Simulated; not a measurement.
**The vacancy V_N in AlN (F-43m) at charge +2**

Aim: the structure, spin and electronic states of V_N in AlN (F-43m) with charge +2. The model is a cell of 54 host atoms with 1 N taken out.

Main program and level: unnamed code; plane-wave PAW DFT, r2SCAN; relaxation and single points of a defect supercell at fixed charge in a uniform background.

## Step 1: The structure

The cell holds 53 atoms: 27 Al and 26 N. Cell: a = 8.991 Å, b = 8.991 Å, c = 8.991 Å, α = 60.0°, β = 60.0°, γ = 60.0°. It derives from AlN (space group F-43m). Nearest the centre at fractional (0.417, 0.417, 0.417): Al32 at 1.84 Å, Al28 at 1.84 Å, Al27 at 1.84 Å, Al44 at 1.84 Å, N24 at 3.00 Å, N16 at 3.00 Å, N10 at 3.00 Å, N12 at 3.00 Å. The cell carries charge +2.

Coordinates:

```xyz
53
Lattice="0.0000 6.3576 6.3576 6.3576 0.0000 6.3576 6.3576 6.3576 0.0000" Properties=species:S:1:pos:R:3 pbc="T T T"
Al    0.0000    0.0000    0.0000
N     1.0596    1.0596    1.0596
Al    2.1192    2.1192    0.0000
N     3.1788    3.1788    1.0596
Al    4.2384    4.2384    0.0000
N     5.2980    5.2980    1.0596
Al    2.1192    0.0000    2.1192
N     3.1788    1.0596    3.1788
Al    4.2384    2.1192    2.1192
N     5.2980    3.1788    3.1788
Al    6.3576    4.2384    2.1192
N     7.4172    5.2980    3.1788
Al    4.2384    0.0000    4.2384
N     5.2980    1.0596    5.2980
Al    6.3576    2.1192    4.2384
N     7.4172    3.1788    5.2980
Al    8.4768    4.2384    4.2384
N     9.5363    5.2980    5.2980
Al    0.0000    2.1192    2.1192
N     1.0596    3.1788    3.1788
Al    2.1192    4.2384    2.1192
N     3.1788    5.2980    3.1788
Al    4.2384    6.3576    2.1192
N     5.2980    7.4172    3.1788
Al    2.1192    2.1192    4.2384
N     3.1788    3.1788    5.2980
Al    4.2384    4.2384    4.2384
Al    6.3576    6.3576    4.2384
N     7.4172    7.4172    5.2980
Al    4.2384    2.1192    6.3576
N     5.2980    3.1788    7.4172
Al    6.3576    4.2384    6.3576
N     7.4172    5.2980    7.4172
Al    8.4768    6.3576    6.3576
N     9.5363    7.4172    7.4172
Al    0.0000    4.2384    4.2384
N     1.0596    5.2980    5.2980
Al    2.1192    6.3576    4.2384
N     3.1788    7.4172    5.2980
Al    4.2384    8.4768    4.2384
N     5.2980    9.5363    5.2980
Al    2.1192    4.2384    6.3576
N     3.1788    5.2980    7.4172
Al    4.2384    6.3576    6.3576
N     5.2980    7.4172    7.4172
Al    6.3576    8.4768    6.3576
N     7.4172    9.5363    7.4172
Al    4.2384    4.2384    8.4768
N     5.2980    5.2980    9.5363
Al    6.3576    6.3576    8.4768
N     7.4172    7.4172    9.5363
Al    8.4768    8.4768    8.4768
N     9.5363    9.5363    9.5363
```

The host's dielectric constants go in as inputs: 4.64 for the electrons alone, 8.51 with the ions, computed on the host (DFPT, PBEsol, on the r2SCAN cell), and a cell off the functional's own equilibrium shifts the ionic part.

The relaxed host is scaled by −3.0 % along all axes; the dielectric constants are those of the unstrained host.

The cell's shortest repeat is 9.0 Å.

Spin is on, and the cell's moment is fixed at 1 μB.

## Step 2: Geometry, r2SCAN

Random displacements of about 0.05 Å break the site symmetry at the start, so that the relaxation can reach a distorted minimum if there is one. Forces are taken at one point at (¼, ¼, ¼). The cell holds 2 electrons fewer than the neutral one, with a uniform background that keeps it neutral on the whole. The electron count is odd, so at least one spin is unpaired; this run locks the moment at 1 μB.

qp2_M1.relax/input.yaml reads:

```yaml
crystal:
  lattice:
    - [0.0, 2.11918806, 2.11918806]
    - [2.11918806, 0.0, 2.11918806]
    - [2.11918806, 2.11918806, 0.0]
  atoms:
    - { symbol: Al, position: [0.0, 0.0, 0.0] }
    - { symbol: "N", position: [0.25, 0.25, 0.25] }
  supercell: [3, 3, 3]
  defects: [{ vacancy: 27 }]
total_charge: 2
basis:
  ecutwfc: 500
  xc_grid: 2
hamiltonian:
  xc: r2scan
  pseudopotentials: { kind: paw, paw: { folder: soft_1 } }
kpoints:
  mp_grid: { grid: [1, 1, 1], shift: [0.25, 0.25, 0.25] }
magnetization:
  spin_polarized: true
  initial_magnetization: 1
  spin_locking: { lock_magnetization: hard }
scf:
  occupations: { method: fixed }
  max_iter: 100
output:
  forces: true
  charged_corrections: { epsilon: 4.64, static_epsilon: 8.51 }
relax:
  f_tol: 0.02
  max_steps: 80
  random_displacement: { amplitude: 0.05, seed: 7205 }
checkpoint:
  write: "../qp2_M1.relax.run"
  compress: false
  write_wavefunctions: true
  write_every: 100000
```

On the command line:

```bash
> dft run input.yaml --threads 4 --pin off --max-ram 7536MiB --backend cpu --events-out ev --progress --plain --runs-dir out
```

Numbers of over 12 decimals in the logs are rounded to 6 here.

Output:

```text
[... repeated set-up lines and file paths are left out, and long positions are rounded to six places ...]
Warning: This run holds its total moment fixed (magnetization.spin_locking.lock_magnetization: hard) and mixes its density by anderson or broyden (scf.mixing.algorithm, typed or taken by auto). [...]
Engine: dft, aarch64-unknown-linux-gnu
Pseudopotentials: kind: paw
Pseudopotential: Al, paw, valence charge 3, recommended cutoff 500 eV (meta_gga), soft_1/Al.paw
Pseudopotential: N, paw, valence charge 5, recommended cutoff 500 eV (meta_gga), soft_1/N.paw
Functional definition: r2SCAN
  parameter k0 = 0.174
  parameter k1 = 0.065
  parameter a1 = 4.9479
  exchange = r2scan_x(k0 = k0, k1 = k1, a1 = a1)
  correlation = r2scan_c
Crystal: 53 atoms, lattice volume = 513.928 Å³
Basis set: ecut = 500 eV, 13107 PW (Γ), exchange–correlation on 144×144×144 points (8 copies of the dense FFT grid, shifted against one another)
Bands: 158, of which v1, the nominal top of the filled ones, is band 105 counted from 1 (104 counted from 0)
Symmetry: 1 space group operations
k-points: 1
Non-local potential: Al, projectors of the file, l = 0: 2, l = 1: 2, l = 2: 1
Non-local potential: N, projectors of the file, l = 0: 2, l = 1: 2, l = 2: 1
PAW form: soft (Blöchl's): semilocal exchange-correlation on the pseudo side does not see the compensation charge
PAW frozen core: Al, regenerated for the run's functional (the file was generated under x = pbe(κ = 0.804, μ = 0.219515), c = pbe(β = 0.066725))
PAW frozen core: N, regenerated for the run's functional (the file was generated under x = pbe(κ = 0.804, μ = 0.219515), c = pbe(β = 0.066725))
PAW one-centre angular grid: Al, 302 points (default); XC on 160 Gauss nodes
PAW one-centre angular grid: N, 302 points (default); XC on 160 Gauss nodes
Initial density: superposition of atomic densities (chi_scale 0.1, normalization cell, long waves kept (reshape's long-wave potential 0.18 eV rms))
Starting moments: Σ|m| = 1 μB on 53 of 53 sites
Initial wavefunctions: pseudopotential atomic-orbital guess
Functional: x = r2scan, c = r2scan; τ floored in thin density (d = 2e-4 eV/Å³)
SCF iter   1: F=—  HF=-24728.900281 eV  |F-HF|=—  |Δ(HF+E_count)|=         —  Δρ=8.14e-2 (↑8.00e-2 ↓8.14e-2)  dr2=1.64e2  dr2_τ=4.53e0  dr2_m=6.93e-2  M=1.000 μB ∫|m|=1.009 μB  β_m=1.20  ethr=3.10e-3  ⟨swp⟩=4.0  Hψ=1024  notcnv=0  defer=100
preconditioner: auto → Resta (q_TF=auto, 2.348 Å⁻¹)  ε∞=3.2  [insulator: Δε(μ)=2.419 eV  Ē_g=15.999 eV  n_scr=112 (ndim 8)  ℏωp=23.7 eV  f_vac=0.000  ε∞_Penn≈3.2]
spin=Collinear: Resta preconditioning applied to the charge; magnetization (m = ρ↑ − ρ↓) channel mixes plain (no charge-response kernel on spin).
SCF iter   2: F=—  HF=-24695.265267 eV  |F-HF|=—  |Δ(HF+E_count)|=    3.36e1  Δρ=4.11e-2 (↑4.11e-2 ↓4.07e-2)  dr2=4.43e1  dr2_τ=3.62e-1  dr2_m=1.69e-3  M=1.000 μB ∫|m|=1.061 μB  β_m=1.20  ethr=3.10e-3  ⟨swp⟩=3.0  Hψ=559  notcnv=0  defer=102  κ⁻¹=1.0e0(r=1)
SCF iter   3: F=—  HF=-24688.252839 eV  |F-HF|=—  |Δ(HF+E_count)|=    7.01e0  Δρ=2.05e-2 (↑1.89e-2 ↓2.05e-2)  dr2=4.98e0  dr2_τ=6.03e-2  dr2_m=1.12e-1  M=1.000 μB ∫|m|=1.212 μB  β_m=1.20  ethr=3.10e-3  ⟨swp⟩=3.0  Hψ=506  notcnv=0  defer=100  κ⁻¹=7.8e-2(r=2)
SCF iter   4: F=—  HF=-24689.025496 eV  |F-HF|=—  |Δ(HF+E_count)|=   7.73e-1  Δρ=1.45e-2 (↑1.42e-2 ↓1.45e-2)  dr2=2.69e0  dr2_τ=3.08e-2  dr2_m=2.38e-3  M=1.000 μB ∫|m|=1.201 μB  β_m=1.20  ethr=2.38e-3  ⟨swp⟩=2.0  Hψ=417  notcnv=0  defer=100  κ⁻¹=6.7e-3(r=3)
SCF iter   5: F=—  HF=-24689.234382 eV  |F-HF|=—  |Δ(HF+E_count)|=   2.09e-1  Δρ=6.47e-3 (↑4.81e-3 ↓6.47e-3)  dr2=5.58e-1  dr2_τ=6.35e-3  dr2_m=2.20e-2  M=1.000 μB ∫|m|=1.274 μB  β_m=1.20  ethr=1.29e-3  ⟨swp⟩=2.5  Hψ=384  notcnv=0  defer=100  κ⁻¹=1.5e-3(r=4)
SCF iter   6: F=—  HF=-24689.241519 eV  |F-HF|=—  |Δ(HF+E_count)|=   7.14e-3  Δρ=3.28e-3 (↑3.28e-3 ↓2.97e-3)  dr2=1.43e-1  dr2_τ=2.37e-3  dr2_m=2.56e-3  M=1.000 μB ∫|m|=1.183 μB  β_m=1.20  ethr=2.67e-4  ⟨swp⟩=2.0  Hψ=344  notcnv=0  defer=102  κ⁻¹=1.4e-3(r=5)
SCF iter   7: F=—  HF=-24689.278153 eV  |F-HF|=—  |Δ(HF+E_count)|=   3.66e-2  Δρ=3.12e-3 (↑1.16e-3 ↓3.12e-3)  dr2=1.02e-1  dr2_τ=1.74e-3  dr2_m=1.09e-2  M=1.000 μB ∫|m|=1.169 μB  β_m=1.20  ethr=6.85e-5  ⟨swp⟩=3.0  Hψ=410  notcnv=0  defer=102  κ⁻¹=2.5e-4(r=6)
SCF iter   8: F=—  HF=-24689.275172 eV  |F-HF|=—  |Δ(HF+E_count)|=   2.98e-3  Δρ=8.97e-4 (↑8.56e-4 ↓8.97e-4)  dr2=1.49e-2  dr2_τ=1.58e-4  dr2_m=3.66e-4  M=1.000 μB ∫|m|=1.162 μB  β_m=1.20  ethr=4.87e-5  ⟨swp⟩=2.0  Hψ=307  notcnv=0  defer=103  κ⁻¹=1.0e-4(r=7)
SCF iter   9: F=—  HF=-24689.276672 eV  |F-HF|=—  |Δ(HF+E_count)|=   1.50e-3  Δρ=5.41e-4 (↑4.29e-4 ↓5.41e-4)  dr2=3.72e-3  dr2_τ=5.22e-5  dr2_m=1.68e-4  M=1.000 μB ∫|m|=1.158 μB  β_m=1.20  ethr=7.13e-6  ⟨swp⟩=2.0  Hψ=383  notcnv=0  defer=103  κ⁻¹=1.9e-5(r=8)
SCF iter  10: F=—  HF=-24689.277449 eV  |F-HF|=—  |Δ(HF+E_count)|=   7.78e-4  Δρ=2.84e-4 (↑2.72e-4 ↓2.84e-4)  dr2=1.08e-3  dr2_τ=1.29e-5  dr2_m=5.62e-6  M=1.000 μB ∫|m|=1.157 μB  β_m=1.20  ethr=1.78e-6  ⟨swp⟩=2.0  Hψ=401  notcnv=0  defer=103  κ⁻¹=1.5e-5(r=8)
SCF iter  11: F=—  HF=-24689.277692 eV  |F-HF|=—  |Δ(HF+E_count)|=   2.42e-4  Δρ=1.41e-4 (↑1.13e-4 ↓1.41e-4)  dr2=2.13e-4  dr2_τ=3.09e-6  dr2_m=1.03e-5  M=1.000 μB ∫|m|=1.157 μB  β_m=1.20  ethr=5.17e-7  ⟨swp⟩=2.0  Hψ=383  notcnv=0  defer=103  κ⁻¹=4.2e-5(r=8)
SCF iter  12: F=—  HF=-24689.277737 eV  |F-HF|=—  |Δ(HF+E_count)|=   4.55e-5  Δρ=7.91e-5 (↑7.06e-5 ↓7.91e-5)  dr2=8.44e-5  dr2_τ=8.28e-7  dr2_m=1.69e-6  M=1.000 μB ∫|m|=1.157 μB  β_m=1.20  ethr=1.02e-7  ⟨swp⟩=2.0  Hψ=328  notcnv=0  defer=103  κ⁻¹=1.5e-5(r=8)
SCF iter  13: F=—  HF=-24689.277759 eV  |F-HF|=—  |Δ(HF+E_count)|=   2.15e-5  Δρ=4.06e-5 (↑2.32e-5 ↓4.06e-5)  dr2=1.43e-5  dr2_τ=3.07e-7  dr2_m=2.04e-6  M=1.000 μB ∫|m|=1.157 μB  β_m=1.20  ethr=4.04e-8  ⟨swp⟩=2.0  Hψ=378  notcnv=0  defer=103  κ⁻¹=1.5e-5(r=8)
SCF iter  14: F=—  HF=-24689.277761 eV  |F-HF|=—  |Δ(HF+E_count)|=   2.77e-6  Δρ=4.04e-5 (↑1.52e-5 ↓4.04e-5)  dr2=1.15e-5  dr2_τ=1.53e-7  dr2_m=1.41e-6  M=1.000 μB ∫|m|=1.157 μB  β_m=1.20  ethr=4.78e-9  ⟨swp⟩=3.0  Hψ=713  notcnv=0  κ⁻¹=7.8e-6(r=8)
SCF iter  15: F=—  HF=-24689.277762 eV  |F-HF|=—  |Δ(HF+E_count)|=   7.68e-7  Δρ=3.70e-5 (↑1.50e-5 ↓3.70e-5)  dr2=9.35e-6  dr2_τ=1.03e-7  dr2_m=9.01e-7  M=1.000 μB ∫|m|=1.157 μB  β_m=1.20  ethr=4.78e-9  ⟨swp⟩=3.0  Hψ=641  notcnv=0  κ⁻¹=3.3e-6(r=8)
SCF iter  16: F=—  HF=-24689.277763 eV  |F-HF|=—  |Δ(HF+E_count)|=   6.51e-7  Δρ=1.82e-5 (↑1.28e-5 ↓1.82e-5)  dr2=2.85e-6  dr2_τ=3.27e-8  dr2_m=1.16e-7  M=1.000 μB ∫|m|=1.157 μB  β_m=1.20  ethr=4.47e-9  ⟨swp⟩=3.0  Hψ=713  notcnv=0  κ⁻¹=1.1e-5(r=8)
[...]
SCF iter   1: F=—  HF=-24691.320879 eV  |F-HF|=—  |Δ(HF+E_count)|=         —  Δρ=8.56e-5 (↑8.40e-5 ↓8.56e-5)  dr2=1.52e-4  dr2_τ=7.86e-5  dr2_m=9.25e-8  M=1.000 μB ∫|m|=1.089 μB  β_m=1.20  ethr=7.73e-7  ⟨swp⟩=4.0  Hψ=624  notcnv=0  defer=102
SCF iter   2: F=—  HF=-24691.320870 eV  |F-HF|=—  |Δ(HF+E_count)|=   8.93e-6  Δρ=6.08e-5 (↑6.07e-5 ↓6.08e-5)  dr2=7.92e-5  dr2_τ=1.26e-7  dr2_m=4.49e-9  M=1.000 μB ∫|m|=1.089 μB  β_m=1.20  ethr=7.29e-8  ⟨swp⟩=1.0  Hψ=332  notcnv=0  defer=94  κ⁻¹=1.0e0(r=1)
SCF iter   3: F=—  HF=-24691.321133 eV  |F-HF|=—  |Δ(HF+E_count)|=   2.63e-4  Δρ=2.14e-5 (↑2.14e-5 ↓2.14e-5)  dr2=9.42e-6  dr2_τ=3.79e-8  dr2_m=1.82e-9  M=1.000 μB ∫|m|=1.089 μB  β_m=1.20  ethr=3.79e-8  ⟨swp⟩=3.0  Hψ=427  notcnv=0  defer=94  κ⁻¹=2.9e-1(r=2)
SCF iter   4: F=—  HF=-24691.321131 eV  |F-HF|=—  |Δ(HF+E_count)|=   2.11e-6  Δρ=9.81e-6 (↑9.78e-6 ↓9.81e-6)  dr2=9.37e-7  dr2_τ=9.88e-9  dr2_m=5.58e-10  M=1.000 μB ∫|m|=1.089 μB  β_m=1.20  ethr=4.51e-9  ⟨swp⟩=2.0  Hψ=403  notcnv=0  defer=94  κ⁻¹=1.3e-3(r=3)
SCF iter   5: F=—  HF=-24691.321131 eV  |F-HF|=—  |Δ(HF+E_count)|=   2.23e-7  Δρ=2.91e-6 (↑2.85e-6 ↓2.91e-6)  dr2=8.92e-8  dr2_τ=1.44e-9  dr2_m=8.33e-10  M=1.000 μB ∫|m|=1.089 μB  β_m=1.20  ethr=4.78e-11  ⟨swp⟩=2.0  Hψ=888  notcnv=0  κ⁻¹=2.3e-4(r=4)
SCF iter   6: F=—  HF=-24691.321131 eV  |F-HF|=—  |Δ(HF+E_count)|=   2.02e-8  Δρ=9.24e-7 (↑9.24e-7 ↓9.18e-7)  dr2=1.07e-8  dr2_τ=1.18e-10  dr2_m=2.92e-10  M=1.000 μB ∫|m|=1.089 μB  β_m=1.20  ethr=4.27e-11  ⟨swp⟩=3.0  Hψ=666  notcnv=0  κ⁻¹=7.7e-5(r=5)
SCF iter   7: F=-24691.321131 eV  HF=-24691.321131 eV  |F-HF|=2.47e-9  |Δ(HF+E_count)|=   7.87e-9  Δρ=4.52e-7 (↑4.44e-7 ↓4.52e-7)  dr2=2.25e-9  dr2_τ=3.04e-11  dr2_m=1.58e-11  M=1.000 μB ∫|m|=1.089 μB  ethr=5.14e-12  ⟨swp⟩=2.0  Hψ=533  notcnv=0
SCF 12 converged in 7 iterations: F = -24691.321131 eV  dr2 = 2.25e-9
relax step  12: F+E_penalty+E_count = -24691.32113103 eV  Δ(F+E_penalty+E_count) = -4.266e-4 eV  max|allowed force component| = 3.040e-3 eV/Å  Δτ_max = 0.0011 Å  (7 SCF iters, accepted)
NSCF: frozen V_eff on 1 k-points
the band table was solved once a step of the walk had ended and its energy, with any forces and stress, was formed, with the checks that follow a solve (1872 applications of the Hamiltonian). They found nothing against the state; [...]
iter 1 solved again at ethr=1.08e-12 eV; its pass at ethr=3.10e-3 eV (dr2=2.25e-9 eV) is discarded
SCF iter   1: F=—  HF=-24691.321131 eV  |F-HF|=—  |Δ(HF+E_count)|=         —  Δρ=4.51e-7 (↑4.44e-7 ↓4.51e-7)  dr2=2.23e-9  dr2_τ=3.03e-11  dr2_m=1.55e-11  M=1.000 μB ∫|m|=1.089 μB  β_m=1.20  ethr=1.08e-12  ⟨swp⟩=3.0  Hψ=1090  notcnv=0
SCF iter   2: F=-24691.321131 eV  HF=-24691.321131 eV  |F-HF|=1.35e-9  |Δ(HF+E_count)|=   1.33e-9  Δρ=3.34e-7 (↑3.33e-7 ↓3.34e-7)  dr2=1.32e-9  dr2_τ=1.55e-11  dr2_m=5.91e-13  M=1.000 μB ∫|m|=1.089 μB  ethr=1.07e-12  ⟨swp⟩=2.0  Hψ=458  notcnv=0
SCF 13 converged in 2 iterations: F = -24691.321131 eV  dr2 = 1.32e-9
NSCF: frozen V_eff on 1 k-points
the band table was solved once a step of the walk had ended and its energy, with any forces and stress, was formed, with the checks that follow a solve (1252 applications of the Hamiltonian). They found nothing against the state; [...]
SCF converged after 2 iterations
Stability not checked: this state was not tested for a lower state beside it, because the mixer in use, unlike msr1, does not test its closes by its own steps (another_mixer; see scf.mixing.algorithm and scf.lower_state_search)
Magnetization: 1.0000 μB (105.0000 up, 104.0000 down)
Absolute magnetization: 1.0927 μB (∫|ρ↑−ρ↓|, with the PAW one-centre terms)
Spin contamination: 0.0043 ħ² per cell (⟨S²⟩ above its minimum at these occupations)
Per-site moments (μB) at R_I (Å): [(3.974846535575411e-5, 0.755601), (0.00157235, 0.755158), (0.00204395, 0.755201), [... 50 left out ...]
Free energy (F): -24691.321131 eV
Harris-Foulkes:  -24691.321131 eV  (|F-HF|=1.35e-9)
Internal energy: -24691.321131 eV  (E = F + TS)
E sigma→0 (E₀):  -24691.321131 eV
Fermi energy:    7.573978 (↑ 7.568205, ↓ 7.573978) eV
--- Per-component energies (eV) ---
  E_band       = 448.807827
  E_kinetic    = 4210.848372
  E_local      = -5561.322600  (includes V_loc(G=0)·N_el)
  E_nonlocal   = 1162.496739
  E_hartree    = 2122.442005
  E_xc         = -2551.145316
  E_vxc        = -3110.227488  (∫ρ·V_xc dr)
  E_paw        = -16221.469908  (= ΣΔE_a)
  E_vpaw       = -661.857863  (= ΣTr[D̂ρ^β])
  E_aug_tail   = -0.000076  (compensation charges beyond the density's cutoff)
  E_vtau       = 163.986694  (kinetic-family band-sum trace: ∫τ·v_τ [+ j·A + Jᵃ·Aᵃ] dr)
  E_ewald      = -7850.778743
  E_core_change = -2.391603  (= ΣΔE_core)
  E_smearing   = -0.000000  (= −TS)
  E_closure    = 0.000000  (closes the sum)
  E_deformation_potential = 37.260454  (in the stress; not in F)
  Σ components = -24691.321131   (vs F -24691.321131, Δ=0.00e0)
--- Forces (eV/Å), atoms counted from 1 ---
  atom   1  Al     0.00118503     0.00101789     0.00178072
  atom   2  N     -0.00039852    -0.00079859    -0.00259688
  [... 7 atoms left out ...]
  atom  10  N      0.00091778    -0.00027513    -0.00106278
  [... 11 atoms left out ...]
  atom  22  N     -0.00072312     0.00128977    -0.00185101
  [... 3 atoms left out ...]
  atom  26  N     -0.00019423     0.00099621    -0.00017070
  atom  27  Al     0.00010744     0.00172975     0.00027649
  atom  28  Al     0.00079614    -0.00100035     0.00283562
  [... 2 atoms left out ...]
  atom  31  N     -0.00026231    -0.00033095     0.00081602
  atom  32  Al     0.00142569     0.00120265    -0.00193987
  [... 6 atoms left out ...]
  atom  39  N      0.00065766     0.00135705    -0.00091897
  [... 3 atoms left out ...]
  atom  43  N      0.00026794     0.00089707    -0.00165258
  atom  44  Al    -0.00076790     0.00033985    -0.00098852
  [... 9 atoms left out ...]
  max |Σ_I F_I| component: 1.31e-2 eV/Å
--- Charged-cell corrections in eV (Makov–Payne, q = +2.000 e, ε = 8.510) ---
  F (periodic)     = -24691.321131  (uncorrected; the corrections below are reported, never added to it)
  E_corr1          = +1.220275  (monopole, q²α_M/2εL)
  F Makov-Payne    = -24690.100856  (F + E_corr1; no measured alignment; for a localised charge, not one spread in a band: unchecked)
  no potential alignment in this run, which stands beside a crystal: run the host's input off dft write-host-input, and read the two finished runs by dft place-levels (neither reads a slab, a wire or a sheet, whose cell leaves a vacuum)
--- Band table (eV) ---
  k-point 0 ↑: bands = ["-8.5470", "-7.7582", "-7.3801", "-7.3801", [... 150 left out ...] "19.5128", "19.5130", "19.9489", "19.9493"]
  k-point 0 ↓: bands = ["-8.5281", "-7.7370", "-7.3556", "-7.3555", [... 150 left out ...] "19.5048", "19.5050", "19.9905", "19.9910"]
--- Relaxed structure (12 steps of the walk, 9 accepted, 0 SCFs on fresh bases) ---
  F+E_penalty+E_count = -24691.32113103 eV   max|allowed force component| = 3.040e-3 eV/Å
  atoms:
    - { symbol: Al, position: [-0.000321, -0.000276, -0.001459] }
    - { symbol: N, position: [0.083580, 0.083625, 0.082428] }
    [... 7 atoms left out ...]
    - { symbol: N, position: [0.083794, 0.417972, 0.416746] }
    [... 11 atoms left out ...]
    - { symbol: N, position: [0.417913, 0.083873, 0.416739] }
    [... 3 atoms left out ...]
    - { symbol: N, position: [0.417914, 0.417984, 0.082598] }
    - { symbol: Al, position: [0.326187, 0.326270, 0.324998] }
    - { symbol: Al, position: [0.326301, 0.326369, 0.686799] }
    [... 2 atoms left out ...]
    - { symbol: N, position: [0.418051, 0.748079, 0.082243] }
    - { symbol: Al, position: [0.326340, 0.687979, 0.325133] }
    [... 6 atoms left out ...]
    - { symbol: N, position: [0.748020, 0.083505, 0.416870] }
    [... 3 atoms left out ...]
    - { symbol: N, position: [0.748022, 0.418116, 0.082240] }
    - { symbol: Al, position: [0.687910, 0.326410, 0.325146] }
    [... 9 atoms left out ...]
```

Elapsed: 3.8 min, on 4 threads of Arm Neoverse V2, shared host; peak memory 1.7 GiB.

Relaxation path:

| step | energy less that of the first step (eV) | largest force component (eV/Å) |
| --- | --- | --- |
| 1 | 0.0000 | 2.3188 |
| 2 | -1.0693 | 1.3324 |
| 3 | -1.5156 | 0.1311 |
| 4 | -1.5333 | 0.3065 |
| 5 | -0.5802 | 2.7922 |
| 6 | -1.9588 | 0.4998 |
| 7 | -1.9103 | 0.6390 |
| 8 | -2.0407 | 0.0952 |
| 9 | -2.0327 | 0.1792 |
| 10 | -2.0428 | 0.0556 |
| 11 | -2.0429 | 0.0251 |
| 12 | -2.0434 | 0.0030 |

Relaxation steps 5, 7, 9 were tried and not accepted.

The atoms that moved most (Å, from the sites as typed, ahead of the random displacement, the mean shift of all atoms taken out):

| atom | dx | dy | dz | length |
| --- | --- | --- | --- | --- |
| Al27 | -0.093 | -0.093 | -0.092 | 0.160 |
| Al28 | 0.089 | 0.089 | -0.091 | 0.155 |
| Al32 | 0.089 | -0.091 | 0.089 | 0.155 |
| Al44 | -0.091 | 0.089 | 0.089 | 0.155 |
| Al30 | -0.001 | -0.021 | -0.002 | 0.021 |
| Al42 | -0.021 | -0.001 | -0.002 | 0.021 |
| Al15 | -0.002 | -0.020 | -0.001 | 0.021 |
| Al11 | -0.002 | -0.001 | -0.020 | 0.021 |

The largest force component ends at 0.0030 eV/Å, within the tolerance of 0.02 eV/Å. The energy fell by 2.04 eV, counted from the randomly displaced start.

Neighbours of the ideal centre at the end:

| atom | distance (Å) |
| --- | --- |
| Al28 | 1.983 |
| Al44 | 1.991 |
| Al32 | 1.992 |
| Al27 | 2.001 |
| N29 | 2.982 |
| N24 | 2.982 |
| N12 | 2.983 |
| N22 | 2.986 |
| N10 | 2.987 |
| N33 | 2.987 |
| N45 | 2.987 |
| N39 | 2.987 |
| N16 | 2.988 |
| N26 | 2.992 |
| N43 | 2.993 |
| N31 | 2.993 |

(Part 1 of 2 ends here.)

[Logs are printed without paths, hosts, clocks, repeated set-up lines and the standing remarks that a program may print on its own settings, such as how far it seeks lower states.]

[Hosts, paths, dates, database ids (printed as entryN), source tags and the programs' standing remarks are cut or masked in the printed files.]

[A defect's name tells the site on which it was built; relaxed atoms can leave that site.]

[For some hosts the program warned that the k-mesh of the response run may be too coarse for force constants and the static dielectric constant; such warnings are not shown here.]
